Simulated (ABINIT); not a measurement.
Related calculations, starting from Mg2Si (Fm-3m).

```xyz
3
Lattice="0.0000 3.1750 3.1750 3.1750 0.0000 3.1750 3.1750 3.1750 0.0000" Properties=species:S:1:pos:R:3 pbc="T T T"
Mg    1.5875    1.5875    1.5875
Mg    4.7625    4.7625    4.7625
Si    0.0000    0.0000    0.0000
```

The cell and positions come from the Crystallography Open Database and are kept as given unless a step says otherwise.

One G0W0 run on PBE (4×4×4 mesh, 232 bands, screening to 179.6 eV, Godby-Needs plasmon pole) corrected all points of the mesh. The rows give the highest filled level at some of them and its correction, each set counted from its own valence top. Program: ABINIT 10.8.3.

| k point | PBE level (eV) | correction (eV) |
| --- | --- | --- |
| (-0.250, 0.500, 0.250) | -2.659 | 0.047 |
| (0.500, 0.500, 0.000) | -1.947 | 0.015 |
| (0.250, 0.250, 0.000) | -1.256 | 0.033 |
| (-0.250, 0.250, 0.000) | -0.8066 | 0.036 |
| (0.500, 0.000, 0.000) | -0.7032 | 0.020 |
| (0.250, 0.000, 0.000) | -0.4323 | 0.026 |
| Γ | 0 | 0.000 |

Question: Fit the values against the PBE level by a straight line and predict the withheld point, (0.500, 0.250, 0.000) (PBE level = -1.466). How good is the prediction?

Least squares: the means are x = -1.115 and y = 0.025 eV; Σ(x − x̄)(y − ȳ) = -0.05343 and Σ(x − x̄)² = 5.072, so the slope is -0.01053.

correction: 0.014 −0.01053 x eV, with an r.m.s. residual of 0.011 eV. It predicts 0.029 eV; the run gave 0.028 eV, a miss of −0.001 eV, 2 % of the range of the series. The miss is well under the scatter of the fit, which is partly luck.

A rigid shift has slope zero. Here the highest filled band is squeezed by 1.1 %, and over these points the correction spans 0.05 eV.

Limits: not at the basis limit; mesh may overstate the screening; coarse k mesh.

Measured cost of this study's runs, whether or not they are used above (ABINIT, PBE, Mg2Si, 3 atoms, cutoff 38 Ha), all on 8 MPI ranks of Arm Neoverse V1, shared host:

| run | k-mesh | bands | screening cutoff | frequencies | wall time |
| --- | --- | --- | --- | --- | --- |
| SCF | 6×6×6 | – | – | – | 7.5 s |
| states at fixed density | 4×4×4 | 240 | – | – | 89 s |
| screening | 4×4×4 | 232 | 6.6 Ha | plasmon pole | 75 s |
| G0W0 self-energy | 4×4×4 | 232 | 6.6 Ha | plasmon pole | 3.6 min |

Each time is that of one step. Some steps read the files of earlier runs, which need not all be listed here.

[Paths, hosts, dates, memory and timing lines, banners, echoed tables and standing remarks are left out of the program output.]

[Logs are printed without paths, hosts, clocks, repeated set-up lines and the standing remarks that a program may print on its own settings, such as how far it seeks lower states.]

[Runs of the session that timed out or met a known fault of the program may be left out.]

[Hosts, paths, dates, database ids (printed as entryN), source tags and the programs' standing remarks are cut or masked in the printed files.]

[G0W0 gaps are taken among the corrected bands and points alone; a level outside them can change the order at an edge.]

[Where the unnamed code stands beside ABINIT at settings called matched, ABINIT's density can come from a denser mesh and the files from another edition; pairs whose starting gaps differed by over 0.03 eV were left out, so agreement reads better than it is.]
